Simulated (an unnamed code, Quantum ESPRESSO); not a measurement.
# BP (P6_3mc): modes at Γ and the response to a field, part 4 of 4

Aim: the zone-centre modes of BP (P6_3mc).

Quantum ESPRESSO 7.5; DFT LDA, scalar-relativistic, plane waves, JTH PAW pseudopotentials.

So far, highest mode moved by the LO-TO term (cm⁻¹): step 9 (modes along a direction of q (1 0 0)) 827; step 10 (q direction 0×0×1) 817; step 11 (q direction 1×1×1) 826.

### Step 12. A second program

The same cell goes through another code, with its own cutoff. The potentials differ. Its k mesh is centred on Γ.

This step: DFT LDA, scalar-relativistic, plane waves, PAW (unnamed code).

File input.yaml:

```yaml
crystal:
  lattice:
    - [3.1572163021, 0.0, 0.0]
    - [-1.5786081511, 2.7342295229, 0.0]
    - [0.0, 0.0, 5.238578734]
  atoms:
    - { symbol: B, position: [0.6666666667, 0.3333333333, 0.5004594151] }
    - { symbol: B, position: [0.3333333333, 0.6666666667, 0.0004594151] }
    - { symbol: P, position: [0.6666666667, 0.3333333333, 0.8745405849] }
    - { symbol: P, position: [0.3333333333, 0.6666666667, 0.3745405849] }
kpoints:
  mp_grid: { grid: [9, 9, 4] }
hamiltonian:
  xc: lda
scf:
  occupations: { method: fixed }
output:
  eigenvalues: true
phonons:
  method: dfpt
  dielectric: true
  rigid_motions: translations
```

Launch:

```bash
$ dft run input.yaml --threads 4 --pin off --max-ram 8192MiB --backend cpu --events-out ev --progress --plain --runs-dir out
```

Numbers of over 12 decimals in the logs are rounded to 6 here.

The program printed:

```text
Engine: dft, aarch64-unknown-linux-gnu
Pseudopotentials: kind: paw
Pseudopotential: B, paw, valence charge 3, recommended cutoff 420 eV (normal), B.paw
Pseudopotential: P, paw, valence charge 5, recommended cutoff 420 eV (normal), P.paw
Functional definition: SPW92
  exchange = slater_x
  correlation = pw_c
Crystal: 4 atoms, lattice volume = 45.222 Å³
Basis set: ecut = 420 eV, 881 PW (Γ), exchange–correlation on 48×48×72 points (8 copies of the dense FFT grid, shifted against one another)
Bands: 12, of which v1, the nominal top of the filled ones, is band 8 counted from 1 (7 counted from 0)
Symmetry: 12 space group operations
k-points: 95 of 324 (irreducible under 2 space group operations, time reversal used)
Non-local potential: B, projectors of the file, l = 0: 2, l = 1: 2, l = 2: 1
Non-local potential: P, projectors of the file, l = 0: 2, l = 1: 2, l = 2: 2
PAW form: soft (Blöchl's): semilocal exchange-correlation on the pseudo side does not see the compensation charge
PAW frozen core: B, regenerated for the run's functional, and the local potential with it (the file was generated under x = pbe(κ = 0.804, μ = 0.219515), c = pbe(β = 0.066725))
PAW frozen core: P, regenerated for the run's functional, and the local potential with it (the file was generated under x = pbe(κ = 0.804, μ = 0.219515), c = pbe(β = 0.066725))
PAW one-centre angular grid: B, 110 points (default); XC on 64 Gauss nodes
PAW one-centre angular grid: P, 110 points (default); XC on 64 Gauss nodes
Initial density: superposition of atomic densities (neutral atoms: chi_scale 0, normalization atom), corrected by the library's trained network
Initial wavefunctions: pseudopotential atomic-orbital guess
Functional: x = slater, c = lda
SCF iter   1: F=—  HF=-1753.238149 eV  |F-HF|=—  |Δ(HF+E_count)|=         —  Δρ=5.09e-3  dr2=8.19e-3  ethr=1.77e-3  ⟨swp⟩=4.7  Hψ=6622  notcnv=0  defer=183
preconditioner: auto → none  [insulator: Δε(μ)=0.775 eV  Ē_g=10.815 eV  n_scr=2 (ndim 8)  ℏωp=22.1 eV  f_vac=0.000  ε∞_Penn≈5.2]
SCF iter   2: F=—  HF=-1753.236653 eV  |F-HF|=—  |Δ(HF+E_count)|=   1.50e-3  Δρ=2.23e-3  dr2=1.16e-3  ethr=5.12e-5  ⟨swp⟩=3.0  Hψ=2809  notcnv=0  defer=188
SCF iter   3: F=—  HF=-1753.236413 eV  |F-HF|=—  |Δ(HF+E_count)|=   2.40e-4  Δρ=9.28e-4  dr2=1.87e-4  ethr=7.25e-6  ⟨swp⟩=2.8  Hψ=1954  notcnv=0  defer=188
SCF iter   4: F=—  HF=-1753.236382 eV  |F-HF|=—  |Δ(HF+E_count)|=   3.15e-5  Δρ=6.03e-5  dr2=1.57e-6  ethr=1.17e-6  ⟨swp⟩=1.0  Hψ=1140  notcnv=0  defer=176
SCF iter   5: F=—  HF=-1753.236383 eV  |F-HF|=—  |Δ(HF+E_count)|=   1.56e-6  Δρ=1.41e-5  dr2=3.57e-8  ethr=9.82e-9  ⟨swp⟩=2.1  Hψ=1898  notcnv=0  defer=166
SCF iter   6: F=—  HF=-1753.236383 eV  |F-HF|=—  |Δ(HF+E_count)|=   4.00e-9  Δρ=2.60e-6  dr2=2.91e-9  ethr=2.23e-10  ⟨swp⟩=2.1  Hψ=1911  notcnv=0  defer=166
SCF iter   7: F=-1753.236383 eV  HF=-1753.236383 eV  |F-HF|=2.21e-11  |Δ(HF+E_count)|=  9.24e-10  Δρ=2.81e-7  dr2=3.45e-11  ethr=1.00e-12  ⟨swp⟩=8.8  Hψ=9043  notcnv=0
SCF 1 converged in 7 iterations: F = -1753.236383 eV  dr2 = 3.45e-11
  greatest PAW one-centre occupation: 0.772 electrons in one spin orbital (limit 2), on the P atom at site 3 (counted from 0), in its partial waves of l = 0
NSCF: frozen V_eff on 4 k-points
DFPT response loops at Γ: preconditioner auto → Resta (q_TF=auto, 2.294 Å⁻¹)  ε∞=8.8 (no band partly filled); β = 1.00, the filter's whole step (`scf.mixing.beta` (0.50) is not read by the response loops at its default; to damp them type it under 1.00, their step now; it binds the ground state too); Broyden in place of MSR1
── the response to a field inside a basis, on 12×12×6 k-points: an SCF that follows is theirs, and a resumed run solves both again ──
Bands: 9, of which v1, the nominal top of the filled ones, is band 8 counted from 1 (7 counted from 0)
k-points: 126 of 864 (irreducible under 4 space group operations, time reversal used)
Initial density: handed on by an earlier stage of this run
Initial wavefunctions: pseudopotential atomic-orbital guess (no wavefunctions were taken with the density)
Eigensolver: Dense (126 Hₖ)
SCF iter   1: F=—  HF=-1753.237188 eV  |F-HF|=—  |Δ(HF+E_count)|=         —  Δρ=1.60e-4  dr2=1.94e-6  ethr=1.00e-1
preconditioner: auto → none  [insulator: Δε(μ)=1.139 eV  Ē_g=9.299 eV  n_scr=2 (ndim 8)  ℏωp=22.1 eV  f_vac=0.000  ε∞_Penn≈6.6]
SCF iter   2: F=—  HF=-1753.237189 eV  |F-HF|=—  |Δ(HF+E_count)|=   1.35e-6  Δρ=8.07e-5  dr2=4.79e-7  ethr=1.21e-8
SCF iter   3: F=-1753.237189 eV  HF=-1753.237189 eV  |F-HF|=6.73e-9  |Δ(HF+E_count)|=   4.79e-7  Δρ=4.09e-6  dr2=8.89e-9  ethr=2.99e-9
SCF 1 converged in 3 iterations: F = -1753.237189 eV  dr2 = 8.89e-9
DFPT response loops at Γ: preconditioner auto → Resta (q_TF=auto, 2.294 Å⁻¹)  ε∞=7.3 (no band partly filled); β = 1.00, the filter's whole step (`scf.mixing.beta` (0.50) is not read by the response loops at its default; to damp them type it under 1.00, their step now; it binds the ground state too); Broyden in place of MSR1
WARN: field response: ε∞ stands inside a basis, on 12×12×6 points; the force constants stand on the 9×9×4 k-mesh, whose period is 9.39 times the interband length at k = (0.0000, 0.0000, 0.0000), direct gap 2.729 eV, under 14: take them and everything formed from them as unconverged, and compare with a denser kpoints.mp_grid
SCF converged after 7 iterations
Free energy (F): -1753.236383 eV
Harris-Foulkes:  -1753.236383 eV  (|F-HF|=2.21e-11)
Internal energy: -1753.236383 eV  (E = F + TS)
E sigma→0 (E₀):  -1753.236383 eV
Fermi energy:    9.824889 eV
--- Per-component energies (eV) ---
  E_band       = 46.655450
  E_kinetic    = 247.396031
  E_local      = -136.929522  (includes V_loc(G=0)·N_el)
  E_nonlocal   = 94.235338
  E_hartree    = 33.794709
  E_xc         = -189.963101
  E_vxc        = -202.577111  (∫ρ·V_xc dr)
  E_paw        = -1225.541130  (= ΣΔE_a)
  E_vpaw       = -23.058701  (= ΣTr[D̂ρ^β])
  E_aug_tail   = -0.000000  (compensation charges beyond the density's cutoff)
  E_ewald      = -576.555080
  E_core_change = 0.326372  (= ΣΔE_core)
  E_smearing   = -0.000000  (= −TS)
  E_closure    = 0.000000  (closes the sum)
  Σ components = -1753.236383   (vs F -1753.236383, Δ=0.00e0)
--- Band table (eV; the first three rows and the last of 95) ---
  k-point 0: bands = [... 4 lower, 7.6614, 9.3620, 9.8249, 9.8249, 12.5543, 12.5543, 13.0280, 13.1797]
  k-point 1: bands = [... 4 lower, 7.8842, 7.8842, 9.3418, 9.3418, 13.0131, 13.0131, 13.3078, 13.6087]
  k-point 2: bands = [... 4 lower, 8.5072, 8.5072, 8.5072, 8.5072, 13.6012, 13.6012, 13.9754, 13.9754]
  k-point 94: bands = [... 4 lower, 4.6559, 4.6559, 6.3454, 6.3454, 13.2904, 13.2904, 15.3219, 15.3219]
--- Phonons (Γ-DFPT): 4 representative perturbations + reference, on 95 of 324 k-points (Σ response iterations 12) ---
  k mesh reduced under 2 symmetry operations, with k and −k counted as one. Each operation leaves every solved perturbation unchanged. A smaller set is not considered because the run solves the response to a homogeneous field
  ASR residual: 1.485e-4 → 0.000e0 eV/Å²; symmetrization residual: 5.318e-7 eV/Å²
  ASR residual per site (eV/Å²): 1.48e-4 1.48e-4 4.72e-5 4.72e-5
  Γ frequencies (cm⁻¹): 0.00 0.00 0.00 213.01 213.01 520.05 775.84 780.98 780.98 808.41 818.53 818.53
  ε∞ (high-frequency dielectric tensor):
        8.976525    -0.000000    -0.000000
        0.000000     8.976525    -0.000000
       -0.000000    -0.000000     9.464400
  ε⁰ (static dielectric tensor: ions relaxed, cell fixed):
        9.155540    -0.000000    -0.000000
        0.000000     9.155540    -0.000000
       -0.000000    -0.000000     9.651646
  ε⁰ − ε∞ (ionic part):
        0.179015     0.000000     0.000000
        0.000000     0.179015     0.000000
        0.000000     0.000000     0.187245
  softest optical mode at Γ: 213.01 cm⁻¹; the repairs (sum rule, projections) moved no ω² at Γ by more than (1.97 cm⁻¹)²
  Born effective charges Z* (e; rows j = field, columns β = displacement):
    site 0:
        -0.66456   -0.00000    0.00000
        -0.00000   -0.66456    0.00000
         0.00000    0.00000   -0.67126
    site 1:
        -0.66456   -0.00000    0.00000
        -0.00000   -0.66456    0.00000
         0.00000    0.00000   -0.67126
    site 2:
         0.66456    0.00000    0.00000
         0.00000    0.66456   -0.00000
        -0.00000   -0.00000    0.67126
    site 3:
         0.66456   -0.00000   -0.00000
         0.00000    0.66456   -0.00000
        -0.00000   -0.00000    0.67126
  Z* charge neutrality: 2.556e-3 e pre-enforcement
  solved inside a basis spanned on kpoints, on 12×12×6 k-points, its susceptibility summed on 14×14×8: ε∞ is read to err by 3.1e-2, Z* by 6.4e-3 e (field_mesh: kpoints solves on kpoints); Z* is corrected for what the basis lacks
  optical modes at Γ without the LO–TO term, one row a degenerate level:
      ω (cm⁻¹)  modes    IR ((D/Å)²/amu)
        213.01      2             0.0000
        520.05      1             0.0000
        775.84      1             0.0000
        780.98      2             0.0000
        808.41      1             2.5946
        818.53      2             5.0860
  optical modes at Γ + LO–TO along q̂ = [1.0000, 0.0000, 0.0000]:
      ω (cm⁻¹)  modes    IR ((D/Å)²/amu)
        213.01      2             0.0000
        520.05      1             0.0000
        775.84      1             0.0000
        780.98      2             0.0000
        808.41      1             2.5946
        818.53      1             2.5430
        826.65      1             2.5430
  optical modes at Γ + LO–TO along q̂ = [0.0000, 1.0000, 0.0000]:
      ω (cm⁻¹)  modes    IR ((D/Å)²/amu)
        213.01      2             0.0000
        520.05      1             0.0000
        775.84      1             0.0000
        780.98      2             0.0000
        808.41      1             2.5946
        818.53      1             2.5430
        826.65      1             2.5430
  optical modes at Γ + LO–TO along q̂ = [0.0000, 0.0000, 1.0000]:
      ω (cm⁻¹)  modes    IR ((D/Å)²/amu)
        213.01      2             0.0000
        520.05      1             0.0000
        775.84      1             0.0000
        780.98      2             0.0000
        816.37      1             2.5946
        818.53      2             5.0860
```

Elapsed: 20 s, on 4 threads of Arm Neoverse V2, shared host; peak memory 0.57 GiB.

Read from the output:

| Item | Value |
| --- | --- |
| gap on the k-mesh | 0.7815 eV |
| sum-rule residual before enforcement | 1.48e-4 eV/Å² |
| miss of the charge sum rule | 0.002556 e |
| estimated error of the dielectric tensor | 0.03094 |
| estimated error of the Born charges | 0.006442 e |
| highest optical zone-centre mode (no LO-TO term) | 818.5 cm⁻¹ |
| mean high-frequency dielectric constant | 9.139 |
| largest Born charge in size (third of the trace) | 0.6668 e |
| mean static dielectric constant | 9.321 |
| highest mode moved by the LO-TO term | 826.6 cm⁻¹ |

Transverse modes. Infrared lines, with heights relative to the strongest:

| position (cm⁻¹) | label | IR intensity ((D/Å)²/amu), degenerate modes summed, relative |
| --- | --- | --- |
| 213 | E2 | 0.0 |
| 520 | B1 | 0.0 |
| 776 | B1 | 0.0 |
| 781 | E2 | 0.0 |
| 808 | A1 | 51 |
| 818 | E1 | 100 |

The log warns that the force constants on this k mesh are to be taken as unconverged.

### Step 13. The two compared: QE JTH and the unnamed code, PAW

Numbers from this step:

```
root-mean-square difference : 0.84 cm⁻¹
largest difference          : 1.06 cm⁻¹
```

Frequencies side by side, by row:

```
q (reciprocal lattice)  mode  QE JTH (cm⁻¹)  unnamed, PAW (cm⁻¹)
                 0 0 0     1              0                   0
                 0 0 0     2              0                   0
                 0 0 0     3              0                   0
                 0 0 0     4            213                 213
                 0 0 0     5            213                 213
                 0 0 0     6          520.4                 520
                 0 0 0     7          776.8               775.8
                 0 0 0     8            782                 781
                 0 0 0     9            782                 781
                 0 0 0    10          809.3               808.4
                 0 0 0    11          819.6               818.5
                 0 0 0    12          819.6               818.5
```

The two runs side by side. Further quantities:

```csv
quantity,QE JTH,"unnamed code, PAW"
mean ε∞,9.234,9.139
"largest Born charge in size (e; the first before, the second after the charge sum rule)",0.662,0.667
```

At the zone centre the largest difference (acoustic modes at Γ apart) is 0.1 % of the highest mode.

### Step 14. Results

| Item | Value |
| --- | --- |
| space group after relaxation | P6_3mc |
| volume per atom | 11.3 Å³ |
| gap on the k-mesh | 0.784 eV |
| highest optical zone-centre mode (no LO-TO term) | 819.6 cm⁻¹ |
| lowest optical zone-centre mode | 213.0 cm⁻¹ |
| highest mode moved by the LO-TO term (probably not converged in the k mesh) | 827.2 cm⁻¹ |
| mean high-frequency dielectric constant (probably not converged in the k mesh) | 9.23 |
| largest Born charge in size (third of the trace) (probably not converged in the k mesh) | 0.662 e |
| mean static dielectric constant (probably not converged in the k mesh) | 9.41 |
| imaginary optical modes at the zone centre (no q mesh in this session) | none |
| largest difference from the unnamed code, PAW | 1.06 cm⁻¹ |

What this shows: At the LDA level the optical modes of BP (P6_3mc) at the zone centre (no LO-TO term) run from 213 to 820 cm⁻¹. Along the directions run, the highest mode that the macroscopic field moves lies at 827 cm⁻¹. Lattice motion raises the mean dielectric constant from 9.234 to 9.409. The Born charges miss their sum rule by 0.069 e, a sign that the k mesh or the cutoff is short for the field response. ε∞, the Born charges and what follows from them are probably not converged in the k mesh. Of the 9 optical modes, 4 are Raman active alone, 2 are silent and 3 are both infrared and Raman active. QE JTH and the unnamed code, PAW differ by 0.8 cm⁻¹ in the root mean square and by 1.1 cm⁻¹ at most, 0.1 % of the highest mode compared (acoustic modes at Γ left out); the two use different potentials, and the cell was not relaxed for the second set. These are harmonic frequencies at zero temperature: anharmonic shifts and linewidths and thermal expansion are left out. The unnamed code's log warns that force constants on this k mesh are to be taken as unconverged, an error that the frequencies of both programs share. The structure comes from a database and need not be the phase that is stable at ambient conditions.

[Host names and launcher messages were left out of these logs when they were recorded.]

[Logs are printed without paths, hosts, clocks, repeated set-up lines and the standing remarks that a program may print on its own settings, such as how far it seeks lower states.]

[Hosts, paths, dates, database ids (printed as entryN), source tags and the programs' standing remarks are cut or masked in the printed files.]
